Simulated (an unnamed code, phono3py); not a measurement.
Computed results, one entry a study.

### CaO (Lime, Fm-3m): lattice thermal conductivity

Symmetry: Fm-3m, No. 225, cubic system. The conventional cell has a = 4.708 Å, b = 4.708 Å, c = 4.708 Å, α = 90.00°, β = 90.00°, γ = 90.00°. Nearest to Ca lie 6 O at 2.35 Å. Nearest to O lie 6 Ca at 2.35 Å. Farther neighbours and most contacts between anions are not listed.

```yaml
method: DFT LDA, scalar-relativistic, plane waves, PAW
program: unnamed code
settings_of_one_run: cutoff 420 eV, 6×6×6 k-mesh, fixed occupations, third order supercell 3×3×3, pair cutoff 3.479 Å, distances inside cutoff 2, atoms in the supercell 54, q-mesh of the transport sums 23×23×23, isotopes natural, dipole term asked on, 6×6×6 q-mesh
cost: 6 runs, 22 min in all on 4 threads of Arm Neoverse V1, shared host (the runs of this entry)
notes: The program’s warnings: rigid motions undeclared. The first rung (16 atoms, cutoff 2.50 Å) gave 172 W/(m K) by relaxation time for 0.11 times the cost of the last; short cutoffs miss scattering channels and can err either way, and the meshes changed too. A measured thermal conductivity near room temperature is 27 W/m/K (arXiv:1611.05714); the calculated 37.1 W/m/K differs by +37 %. The relaxed cell is 6 % smaller in volume than the database cell, which stiffens most phonons and usually raises κ; no run here tested that. Four-phonon, defect and boundary scattering, which are left out, would lower the calculated value; thermal expansion is left out too. The conductivities include the coherence part between close branches; the shares for grains, isotopes, branches and paths are of the relaxation-time populations alone. Cubic couplings among atoms farther apart than the pair cutoff are dropped, and neither the cutoff nor the q-mesh was shown to be converged here.
highest_frequency: 569.7 cm⁻¹
debye_temperature_from_the_second_moment: 587 K
kappa_at_300_k_relaxation_time: 36.98 W/m/K
mean_free_path_at_half_of_kappa: 37 nm
share_of_kappa_above_the_three_lowest_branches: 0.078
```

The lattice of CaO (Lime) conducts 37.0 W/(m K) at 300 K by LDA (mean over directions). Above 300 K the relaxation-time κ falls as T^-0.98, near the 1/T law of three-phonon scattering.

[Logs are printed without paths, hosts, clocks, repeated set-up lines and the standing remarks that a program may print on its own settings, such as how far it seeks lower states.]

[Hosts, paths, dates, database ids (printed as entryN), source tags and the programs' standing remarks are cut or masked in the printed files.]

[A step with changed settings may run another functional than the one named; its input shows which.]

[Pressures of single members of a volume series are the stress at the run's cutoff; with an incomplete basis they can lie off −dE/dV of the same runs, and they are not shown converged.]
